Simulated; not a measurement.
# Polarisability and absorbance of two-dimensional AsN (model structure)

Aim: how much light one layer of AsN (model structure) absorbs, and at which energies. The cell was made here by substitution or stacking, whether or not such a phase is known.

Calculated with an electronic-structure code; DFT, PBE, plane-wave PAW, default files, scalar-relativistic, independent-particle optical response without local fields.

### 1. The starting structure

The cell holds 4 atoms: 2 As and 2 N. Cell: a = 3.985 Å, b = 3.010 Å, c = 27.888 Å, α = 90.0°, β = 90.0°, γ = 90.0°. All P replaced by N in a single layer of AsP. Vacuum lies along c. The height across the vacuum is the one that the program set for its solve, not the one typed.

Coordinates:

```cif
data_structure
_symmetry_space_group_name_H-M 'P 1'
_symmetry_Int_Tables_number 1
_cell_length_a 3.9845
_cell_length_b 3.0096
_cell_length_c 27.8881
_cell_angle_alpha 90.000
_cell_angle_beta 90.000
_cell_angle_gamma 90.000
_cell_volume 334.44
loop_
_atom_site_label
_atom_site_type_symbol
_atom_site_fract_x
_atom_site_fract_y
_atom_site_fract_z
_atom_site_occupancy
As1 As 0.65625 0.50000 0.36629 1
As2 As 0.47109 0.50000 0.29299 1
N3 N 0.00000 0.00000 0.36249 1
N4 N 0.12734 0.00000 0.29679 1
```

### 2. Relaxation

The structure was built or cut out here, so it is relaxed before any spectrum is computed.

This step: DFT, PBE, plane-wave PAW, default files, scalar-relativistic, relaxation.

Contents of input.yaml:

```yaml
crystal:
  lattice:
    - [3.98453391, 0.0, 0.0]
    - [0.0, 3.00964392, 0.0]
    - [0.0, 0.0, 18.38614449]
  atoms:
    - { symbol: As, position: [0.65624906, 0.5, 0.55558697] }
    - { symbol: As, position: [0.47109354, 0.5, 0.44441303] }
    - { symbol: "N", position: [0.0, 0.0, 0.54982135] }
    - { symbol: "N", position: [0.12734261, 0.0, 0.45017865] }
  periodic: [true, true, false]
kpoints:
  mp_grid: { grid: [7, 9, 1] }
scf:
  occupations: { method: fermi_dirac, width: 0.05 }
hamiltonian:
  xc: pbe
  pseudopotentials: { kind: paw }
output:
  forces: true
  stress: true
relax:
  f_tol: 0.02
  max_steps: 50
  cell: {}
```

On the command line:

```console
$ dft run input.yaml --threads 4 --pin off --max-ram 8192MiB --backend cpu --events-out ev --progress --plain --runs-dir out
```

Numbers of over 12 decimals in the logs are rounded to 6 here.

The log of the run:

```text
Warning: crystal.periodic: the lattice vector that does not repeat stood 0.000° off the slab's normal, 18.386 Å along it as the deck builds it. The run solves the slab on a vector along the normal, 27.888 Å long, with every atom where it was (on the deck's vector they left 16.34 Å outside them, and the widest stretch free of ions among them is 1.83 Å). A fractional position that the run reports is one of the run's ce [...]
crystal.periodic: the lattice vector that does not repeat stood 0.000° off the slab's normal, 18.386 Å along it as the deck builds it. The run solves the slab on a vector along the normal, 27.888 Å long, with every atom where it was (on the deck's vector they left 16.34 Å outside them, and the widest stretch free of ions among them is 1.83 Å). A fractional position that the run reports is one of the run's cell, which [...]
Engine: dft, x86_64-unknown-linux-gnu
Pseudopotentials: kind: paw
Pseudopotential: As, paw, valence charge 15, recommended cutoff 420 eV (normal), As.paw
Pseudopotential: N, paw, valence charge 5, recommended cutoff 420 eV (normal), N.paw
Functional definition: PBE
  parameter kappa = 0.804
  parameter beta = 0.066725
  exchange = pbe_x(kappa = kappa, mu = beta*pi^2/3)
  correlation = pbe_c(beta = beta)
Crystal: 4 atoms, lattice volume = 334.435 Å³
Basis set: ecut = 420 eV, 6515 PW (Γ), exchange–correlation on 54×48×384 points (8 copies of the dense FFT grid, shifted against one another)
Bands: 24, of which v1, the nominal top of the filled ones, is band 20 counted from 1 (19 counted from 0)
Symmetry: 4 space group operations
Space group: P2/m (ITA 10), of the structure as read, at distance tolerance 6.9e-5 Å
k-points: 20 of 63
Non-local potential: As, projectors of the file, l = 0: 2, l = 1: 2, l = 2: 3, l = 3: 1
Non-local potential: N, projectors of the file, l = 0: 2, l = 1: 2, l = 2: 1
PAW form: soft (Blöchl's): semilocal exchange-correlation on the pseudo side does not see the compensation charge
PAW one-centre angular grid: As, 590 points (default); XC on 64 Gauss nodes
PAW one-centre angular grid: N, 110 points (default); XC on 64 Gauss nodes
Initial density: superposition of atomic densities (neutral atoms: chi_scale 0, normalization atom), corrected by the library's trained network
Initial wavefunctions: pseudopotential atomic-orbital guess
Functional: x = pbe(κ = 0.804, μ = 0.219515), c = pbe(β = 0.066725)
SCF iter   1: F=—  HF=-10475.763545 eV  |F-HF|=—  |Δ(HF+E_count)|=         —  Δρ=4.18e-3  dr2=3.76e-2  ethr=1.77e-3  ⟨swp⟩=9.2  Hψ=2724  notcnv=0
preconditioner: auto → Resta (q_TF=auto, 1.915 Å⁻¹)  ε∞=1.8  [insulator: Δε(μ)=0.861 eV  Ē_g=9.881 eV  σ=0.050 eV  W_gap=1.00  n_scr=34 (ndim 8)  ℏωp=9.1 eV  f_vac=0.789  D(μ)=0.00/eV (n_scr^D=0)  ε∞_Penn≈1.8  vacuum switching on, ρ_ref=7.1e-3 e/Å³]
SCF iter   2: F=—  HF=-10475.753936 eV  |F-HF|=—  |Δ(HF+E_count)|=   9.61e-3  Δρ=1.88e-3  dr2=4.85e-3  ethr=9.40e-5  ⟨swp⟩=4.0  Hψ=1358  notcnv=0
SCF iter   3: F=—  HF=-10475.753220 eV  |F-HF|=—  |Δ(HF+E_count)|=   7.16e-4  Δρ=4.77e-4  dr2=5.78e-4  ethr=1.21e-5  ⟨swp⟩=3.0  Hψ=796  notcnv=0
SCF iter   4: F=—  HF=-10475.753257 eV  |F-HF|=—  |Δ(HF+E_count)|=   3.71e-5  Δρ=2.57e-4  dr2=2.61e-4  ethr=1.44e-6  ⟨swp⟩=3.2  Hψ=939  notcnv=0
SCF iter   5: F=—  HF=-10475.753203 eV  |F-HF|=—  |Δ(HF+E_count)|=   5.36e-5  Δρ=5.30e-5  dr2=5.62e-6  ethr=6.54e-7  ⟨swp⟩=2.3  Hψ=646  notcnv=0
SCF iter   6: F=—  HF=-10475.753263 eV  |F-HF|=—  |Δ(HF+E_count)|=   5.99e-5  Δρ=1.74e-5  dr2=6.54e-7  ethr=1.41e-8  ⟨swp⟩=3.0  Hψ=1037  notcnv=0
SCF iter   7: F=—  HF=-10475.753261 eV  |F-HF|=—  |Δ(HF+E_count)|=   1.70e-6  Δρ=8.63e-6  dr2=1.60e-7  ethr=2.50e-10  ⟨swp⟩=7.0  Hψ=2444  notcnv=0
SCF iter   8: F=-10475.753261 eV  HF=-10475.753261 eV  |F-HF|=2.04e-9  |Δ(HF+E_count)|=   2.01e-7  Δρ=9.15e-7  dr2=2.06e-9  ethr=2.50e-10  ⟨swp⟩=5.0  Hψ=1919  notcnv=0
SCF 1 converged in 8 iterations: F = -10475.753261 eV  dr2 = 2.06e-9
  greatest PAW one-centre occupation: 0.999 electrons in one spin orbital (limit 2), on the As atom at site 1 (counted from 0), in its partial waves of l = 2
relax step   1: F+E_penalty+E_count = -10475.75326125 eV  Δ(F+E_penalty+E_count) = +0.000e0 eV  max|allowed force component| = 5.246e0 eV/Å  Δτ_max = 0.0000 Å  P = -3.677 N/m  Ω = 334.435 Å³  fix = [c, alpha, beta]  reactions: c -0.000 N/m; beta +0.000 N/m/rad  (8 SCF iters, dr2 threshold 1.00e-7 eV, accepted)
Crystal: 4 atoms, lattice volume = 339.381 Å³
Basis set: ecut = 420 eV, 6687 PW (Γ), exchange–correlation on 54×48×384 points (8 copies of the dense FFT grid, shifted against one another)
Initial density: handed on by an earlier stage of this run
Initial wavefunctions: those handed on with the density
iter 1 solved again at ethr=2.66e-3 eV; its pass at ethr=3.10e-3 eV (dr2=1.07e0 eV) is discarded
SCF iter   1: F=—  HF=-10476.904945 eV  |F-HF|=—  |Δ(HF+E_count)|=         —  Δρ=1.81e-2  dr2=1.06e0  ethr=2.66e-3  ⟨swp⟩=1.1  Hψ=3455  notcnv=0
preconditioner: auto → LDOS  [metal: Δε(μ)=0.060 eV  Ē_g=10.070 eV  σ=0.050 eV  W_gap=0.28  n_scr=34 (ndim 8)  ℏωp=9.0 eV  f_vac=0.781  D(μ)=1.11/eV (n_scr^D=6)  β→1.0]
SCF iter   2: F=—  HF=-10476.774321 eV  |F-HF|=—  |Δ(HF+E_count)|=   1.31e-1  Δρ=1.16e-2  dr2=4.04e-1  ethr=2.66e-3  ⟨swp⟩=4.8  Hψ=1027  notcnv=0
SCF iter   3: F=—  HF=-10476.685400 eV  |F-HF|=—  |Δ(HF+E_count)|=   8.89e-2  Δρ=1.93e-3  dr2=1.19e-2  ethr=1.01e-3  ⟨swp⟩=3.0  Hψ=933  notcnv=0
SCF iter   4: F=—  HF=-10476.683983 eV  |F-HF|=—  |Δ(HF+E_count)|=   1.42e-3  Δρ=5.04e-4  dr2=1.20e-3  ethr=2.98e-5  ⟨swp⟩=3.0  Hψ=891  notcnv=0
SCF iter   5: F=—  HF=-10476.683864 eV  |F-HF|=—  |Δ(HF+E_count)|=   1.19e-4  Δρ=1.55e-4  dr2=8.00e-5  ethr=3.00e-6  ⟨swp⟩=2.9  Hψ=786  notcnv=0
SCF iter   6: F=—  HF=-10476.683979 eV  |F-HF|=—  |Δ(HF+E_count)|=   1.15e-4  Δρ=4.65e-5  dr2=6.18e-6  ethr=2.00e-7  ⟨swp⟩=3.0  Hψ=803  notcnv=0
SCF iter   7: F=-10476.683992 eV  HF=-10476.683992 eV  |F-HF|=7.43e-7  |Δ(HF+E_count)|=   1.26e-5  Δρ=8.14e-6  dr2=1.77e-7  ethr=1.00e-9  ⟨swp⟩=5.0  Hψ=2524  notcnv=0
SCF 2 converged in 7 iterations: F = -10476.683992 eV  dr2 = 1.77e-7
relax step   2: F+E_penalty+E_count = -10476.68399225 eV  Δ(F+E_penalty+E_count) = -9.307e-1 eV  max|allowed force component| = 1.903e0 eV/Å  Δτ_max = 0.1961 Å  P = -5.222 N/m  Ω = 339.381 Å³  energy of the carried Pulay correction = -1.752e-3 eV  fix = [c, alpha, beta]  reactions: c -0.000 N/m; beta -0.000 N/m/rad  (7 SCF iters, dr2 threshold 4.00e-7 eV, accepted)
Crystal: 4 atoms, lattice volume = 334.610 Å³
[...]
[... from here on, the SCF cycles and remarks between the steps are left out ...]
relax step   4: F+E_penalty+E_count = -10477.03111529 eV  Δ(F+E_penalty+E_count) = +5.473e-1 eV  max|allowed force component| = 6.320e0 eV/Å  Δτ_max = 0.1479 Å  P = +1.841 N/m  Ω = 325.854 Å³  energy of the carried Pulay correction = +3.103e-3 eV  fix = [c, alpha, beta]  (7 SCF iters, dr2 threshold 4.00e-7 eV, rejected (line search))
relax step   5: F+E_penalty+E_count = -10477.65771317 eV  Δ(F+E_penalty+E_count) = -7.929e-2 eV  max|allowed force component| = 4.358e-1 eV/Å  Δτ_max = 0.0622 Å  P = -0.911 N/m  Ω = 327.183 Å³  energy of the carried Pulay correction = +2.617e-3 eV  fix = [c, alpha, beta]  reactions: c -0.000 N/m; beta +0.000 N/m/rad  (10 SCF iters, accepted)
relax step   6: F+E_penalty+E_count = -10477.67484709 eV  Δ(F+E_penalty+E_count) = -1.713e-2 eV  max|allowed force component| = 1.612e-1 eV/Å  Δτ_max = 0.0133 Å  P = -0.394 N/m  Ω = 325.408 Å³  energy of the carried Pulay correction = +3.266e-3 eV  fix = [c, alpha, beta]  reactions: c -0.000 N/m; beta +0.000 N/m/rad  (5 SCF iters, dr2 threshold 4.00e-7 eV, accepted)
relax step   7: F+E_penalty+E_count = -10477.67767831 eV  Δ(F+E_penalty+E_count) = -2.831e-3 eV  max|allowed force component| = 1.210e-1 eV/Å  Δτ_max = 0.0070 Å  P = +0.127 N/m  Ω = 324.699 Å³  energy of the carried Pulay correction = +3.527e-3 eV  fix = [c, alpha, beta]  reactions: c +0.000 N/m; beta -0.000 N/m/rad  (5 SCF iters, dr2 threshold 4.00e-7 eV, accepted)
relax step   8: F+E_penalty+E_count = -10477.67827565 eV  Δ(F+E_penalty+E_count) = -5.973e-4 eV  max|allowed force component| = 4.010e-3 eV/Å  Δτ_max = 0.0046 Å  P = +0.047 N/m  Ω = 325.459 Å³  energy of the carried Pulay correction = +3.248e-3 eV  fix = [c, alpha, beta]  reactions: c +0.000 N/m; beta -0.000 N/m/rad  (5 SCF iters, dr2 threshold 4.00e-7 eV, accepted)
relax step   9: F+E_penalty+E_count = -10477.67819964 eV  Δ(F+E_penalty+E_count) = +7.601e-5 eV  max|allowed force component| = 7.658e-3 eV/Å  Δτ_max = 0.0011 Å  P = +0.023 N/m  Ω = 325.867 Å³  energy of the carried Pulay correction = +3.098e-3 eV  fix = [c, alpha, beta]  reactions: c +0.000 N/m; beta -0.000 N/m/rad  (5 SCF iters, dr2 threshold 1.54e-8 eV, accepted)
relax step  10: F+E_penalty+E_count = -10477.67806461 eV  Δ(F+E_penalty+E_count) = +1.350e-4 eV  max|allowed force component| = 2.388e-2 eV/Å  Δτ_max = 0.0012 Å  P = +0.078 N/m  Ω = 325.928 Å³  energy of the carried Pulay correction = +3.076e-3 eV  fix = [c, alpha, beta]  (6 SCF iters, dr2 threshold 6.08e-9 eV, rejected (line search))
relax step  11: F+E_penalty+E_count = -10477.67814139 eV  Δ(F+E_penalty+E_count) = +5.825e-5 eV  max|allowed force component| = 6.043e-4 eV/Å  Δτ_max = 0.0008 Å  P = +0.013 N/m  Ω = 326.127 Å³  energy of the carried Pulay correction = +3.003e-3 eV  fix = [c, alpha, beta]  reactions: c +0.000 N/m; beta -0.000 N/m/rad  (7 SCF iters, accepted)
relax step  12: F+E_penalty+E_count = -10477.67557787 eV  Δ(F+E_penalty+E_count) = +2.564e-3 eV  max|allowed force component| = 7.076e-4 eV/Å  Δτ_max = 0.0000 Å  P = -0.024 N/m  Ω = 326.127 Å³  fix = [c, alpha, beta]  reactions: c +0.000 N/m; beta -0.000 N/m/rad  stress off target by 5.86e-2 N/m on what of the cell is left free  SCF on the basis re-selected at this cell (its energy is not comparable with the rows above)  (6 SCF iters)
relax step  13: F+E_penalty+E_count = -10477.67555176 eV  Δ(F+E_penalty+E_count) = +2.611e-5 eV  max|allowed force component| = 1.519e-3 eV/Å  Δτ_max = 0.0004 Å  P = +0.002 N/m  Ω = 326.216 Å³  energy of the carried Pulay correction = -3.951e-5 eV  fix = [c, alpha, beta]  reactions: c -0.000 N/m; beta +0.000 N/m/rad  (5 SCF iters, dr2 threshold 5.92e-9 eV, accepted)
iter 1 solved again at ethr=3.29e-7 eV; its pass at ethr=3.10e-3 eV (dr2=1.32e-4 eV) is discarded
SCF iter   1: F=—  HF=-10477.675545 eV  |F-HF|=—  |Δ(HF+E_count)|=         —  Δρ=3.40e-6  dr2=5.84e-9  ethr=3.29e-7  ⟨swp⟩=5.5  Hψ=4766  notcnv=0
eigensolver tolerance schedule: the retry pair's looser diagonalisation over-reported the residual by 22536.64 of it (diagonalisation noise at an unbounded share of the residual, at the tolerance the schedule requests for it); recorded, not acted on — ethr = c·dr2/N_el stays at c = 1.0e-1
SCF iter   2: F=—  HF=-10477.675593 eV  |F-HF|=—  |Δ(HF+E_count)|=   4.83e-5  Δρ=1.82e-6  dr2=3.36e-9  ethr=1.46e-11  ⟨swp⟩=5.0  Hψ=1622  notcnv=0
SCF iter   3: F=—  HF=-10477.675595 eV  |F-HF|=—  |Δ(HF+E_count)|=   2.09e-6  Δρ=1.31e-6  dr2=6.12e-10  ethr=8.40e-12  ⟨swp⟩=3.3  Hψ=994  notcnv=0
SCF iter   4: F=—  HF=-10477.675600 eV  |F-HF|=—  |Δ(HF+E_count)|=   4.56e-6  Δρ=4.23e-7  dr2=5.98e-10  ethr=1.53e-12  ⟨swp⟩=3.8  Hψ=1075  notcnv=0
SCF iter   5: F=—  HF=-10477.675600 eV  |F-HF|=—  |Δ(HF+E_count)|=   1.93e-7  Δρ=1.10e-7  dr2=7.93e-11  ethr=1.49e-12  ⟨swp⟩=3.9  Hψ=1099  notcnv=0
SCF iter   6: F=-10477.675600 eV  HF=-10477.675600 eV  |F-HF|=1.53e-8  |Δ(HF+E_count)|=   1.39e-8  Δρ=3.93e-8  dr2=5.81e-12  ethr=1.00e-12  ⟨swp⟩=8.6  Hψ=2718  notcnv=0
SCF 14 converged in 6 iterations: F = -10477.675600 eV  dr2 = 5.81e-12
relax step  14: F+E_penalty+E_count = -10477.67559993 eV  Δ(F+E_penalty+E_count) = -4.818e-5 eV  max|allowed force component| = 1.534e-3 eV/Å  Δτ_max = 0.0000 Å  P = +0.002 N/m  Ω = 326.216 Å³  fix = [c, alpha, beta]  reactions: c +0.000 N/m; beta -0.000 N/m/rad  stress off target by 2.81e-3 N/m on what of the cell is left free  SCF on the basis re-selected at this cell (its energy is not comparable with the rows above)  (6 SCF iters)
basis re-selected at this cell: Δ(F+E_penalty+E_count) = -4.818e-5 eV, ΔP = +0.000 N/m vs the last step (what re-selecting the basis moved, of the pressure what is left beyond the Pulay correction that the steps carried, after the strain that the cell walked since its last selection, with what the two solves' SCF thresholds leave and, on support functions, any second-order correction that the steps lacked; it is no m [...]
SCF converged after 6 iterations
Free energy (F): -10477.675600 eV
Harris-Foulkes:  -10477.675600 eV  (|F-HF|=1.53e-8)
Internal energy: -10477.675595 eV  (E = F + TS)
E sigma→0 (E₀):  -10477.675598 eV
Entropy (-TS):   -0.000004 eV (-0.001 meV/atom)
Fermi energy:    -4.415602 eV
--- Per-component energies (eV) ---
  E_band       = -1067.442902
  E_kinetic    = 462.699149
  E_local      = -73846.506738  (includes V_loc(G=0)·N_el)
  E_nonlocal   = -1248.145481
  E_hartree    = 36723.030043
  E_xc         = -276.406592
  E_vxc        = -308.174247  (∫ρ·V_xc dr)
  E_paw        = -3924.162622  (= ΣΔE_a)
  E_vpaw       = 426.623735  (= ΣTr[D̂ρ^β])
  E_aug_tail   = 0.000195  (compensation charges beyond the density's cutoff)
  E_ewald      = 31631.816451
  E_smearing   = -0.000004  (= −TS)
  E_closure    = -0.000000  (closes the sum)
  Σ components = -10477.675600   (vs F -10477.675600, Δ=0.00e0)
--- Forces (eV/Å), atoms counted from 1 ---
  atom   1  As     0.00058747     0.00000000    -0.00110938
  atom   2  As    -0.00058747     0.00000000     0.00110938
  atom   3  N      0.00153445     0.00000000    -0.00083355
  atom   4  N     -0.00153445     0.00000000     0.00083355
  max |Σ_I F_I| component: 2.17e-19 eV/Å
--- 2D stress c σ (N/m, compression-positive) ---
        0.000895       0.000000       0.000000
        0.000000       0.002813       0.000000
        0.000000       0.000000       0.000000
  P = ½ c Tr σ = 0.0019 N/m
--- Relaxed structure (12 steps of the walk, 10 accepted, 2 SCFs on fresh bases) ---
  F+E_penalty+E_count = -10477.67559993 eV   max|allowed force component| = 1.534e-3 eV/Å   (the final SCF, on the basis selected at the relaxed cell)
  cell:  # Å, volume = 326.2159 Å³
    - [3.958586, 0, 0]
    - [0, 2.954920, 0]
    - [0, 0, 27.888120]
  atoms:
    - { symbol: As, position: [0.712797, 0.500000, 0.371164] }
    - { symbol: As, position: [0.414545, 0.500000, 0.288118] }
    - { symbol: N, position: [0.00918268, 0, 0.354194] }
    - { symbol: N, position: [0.118160, 0, 0.305088] }
```

Wall time 49 s (4 threads of Intel Xeon Platinum 8488C (Sapphire Rapids), shared host); peak memory 0.74 GiB; 2.9 min of CPU time.

With the open boundary the program solves in a cell lengthened to 27.9 Å along the normal; volumes below are of that cell.

The steps of the relaxation:

```
step  energy less that of the first step (eV)  largest force component (eV/Å)  volume (Å³)
   1                                   0.0000                          5.2464       334.44
   2                                  -0.9307                          1.9034       339.38
   3                                  -1.8252                          0.5529       334.61
   4                                  -1.2779                          6.3196       325.85
   5                                  -1.9045                          0.4358       327.18
   6                                  -1.9216                          0.1612       325.41
   7                                  -1.9244                          0.1210       324.70
   8                                  -1.9250                          0.0040       325.46
   9                                  -1.9249                          0.0077       325.87
  10                                  -1.9248                          0.0239       325.93
  11                                  -1.9249                          0.0006       326.13
 12*                                  -1.9223                          0.0007       326.13
  13                                  -1.9223                          0.0015       326.22
 14*                                  -1.9223                          0.0015       326.22
```

Relaxation steps marked * repeat the geometry before them on a plane-wave basis chosen anew for their cell, so energy and pressure can jump there. Relaxation steps 4, 10 were tried and not accepted.

Forces are held to the 4 operations that the run works with; a distortion that breaks them can't arise in this run.

```
cell as run  before  after  change
      a (Å)   3.985  3.959  -0.7 %
      b (Å)   3.010  2.955  -1.8 %
```

The atoms that moved most (Å, along periodic axes as changes of fractional coordinates times the final cell, across vacuum about the mean position):

```
atom      dx     dy      dz  length
 As1   0.224  0.000   0.136   0.262
 As2  -0.224  0.000  -0.136   0.262
  N3   0.036  0.000  -0.231   0.234
  N4  -0.036  0.000   0.231   0.234
```

The relaxed structure:

```cif
data_structure
_symmetry_space_group_name_H-M 'P 1'
_symmetry_Int_Tables_number 1
_cell_length_a 3.9586
_cell_length_b 2.9549
_cell_length_c 27.8881
_cell_angle_alpha 90.000
_cell_angle_beta 90.000
_cell_angle_gamma 90.000
_cell_volume 326.22
loop_
_atom_site_label
_atom_site_type_symbol
_atom_site_fract_x
_atom_site_fract_y
_atom_site_fract_z
_atom_site_occupancy
As1 As 0.71280 0.50000 0.37116 1
As2 As 0.41455 0.50000 0.28812 1
N3 N 0.00918 0.00000 0.35419 1
N4 N 0.11816 0.00000 0.30509 1
```

The relaxation ends with a largest force component of 0.0015 eV/Å.

(Part 1 of 3 ends here.)

[Logs are printed without paths, hosts, clocks, repeated set-up lines and the standing remarks that a program may print on its own settings, such as how far it seeks lower states.]

[Hosts, paths, dates, database ids (printed as entryN), source tags and the programs' standing remarks are cut or masked in the printed files.]
